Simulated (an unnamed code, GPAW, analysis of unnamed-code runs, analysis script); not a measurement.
Computed results, one entry a study.

## Where V_H puts its levels in MgH2 (P4_2/mnm) (GPAW)

The cell holds 71 atoms: 24 Mg and 47 H. Cell: a = 8.954 Å, b = 8.954 Å, c = 9.023 Å, α = 90.0°, β = 90.0°, γ = 90.0°. It derives from MgH2 (space group P4_2/mnm). Nearest the centre at fractional (0.402, 0.598, 0.500): Mg25 at 1.90 Å, Mg67 at 1.96 Å, Mg61 at 1.97 Å, H47 at 2.45 Å, H34 at 2.72 Å, H32 at 2.72 Å, H27 at 2.72 Å, H28 at 2.72 Å.

```yaml
method: GPAW plane-wave PAW DFT, PBEsol; relaxation of all atoms of a defect supercell (and 2 further levels or steps)
program: GPAW 26.7.0 and analysis script
settings_of_one_run: k points one point (1/4, 1/4, 1/4), mode pw, nbands 152, convergence density: 1e-05, forces: 0.001, cutoff 550 eV, twin task dl-263f9ed694744223, cell from the host's, relaxed in a run of its own
cost: 3 runs, 6 min in all on 4 MPI ranks of Arm Neoverse N1, shared host (the runs of this entry)
notes: Limits: one k-point off the zone centre stands for the whole zone; periodic copies of the defect are only 9.0 Å apart; PBEsol makes the gap too small and tends to spread out bound carriers.
gap_of_the_host: 3.52 eV
level_plus_1_over_0: 2.45 eV above the valence top
level_0_minus_1: 2.89 eV above the valence top
formation_energy_at_charge_plus_1_fermi_level_at_the_valence_top_the_exchanged_atoms_from_their_elements: -1.09 eV
formation_energy_at_charge_0_fermi_level_at_the_valence_top_the_exchanged_atoms_from_their_elements: 1.36 eV
formation_energy_at_charge_minus_1_fermi_level_at_the_valence_top_the_exchanged_atoms_from_their_elements: 4.24 eV
```

With GPAW, V_H has (+1/0) at 2.45 and (0/−1) at 2.89 eV above the valence top, in a gap of 3.52 eV (charges −1 to +1 were run). The largest correction, 0.180 eV at charge −1, is 0.212 eV from the point charge and -0.032 eV from the shift.

[Logs are printed without paths, hosts, clocks, repeated set-up lines and the standing remarks that a program may print on its own settings, such as how far it seeks lower states.]

[Hosts, paths, dates, database ids (printed as entryN), source tags and the programs' standing remarks are cut or masked in the printed files.]
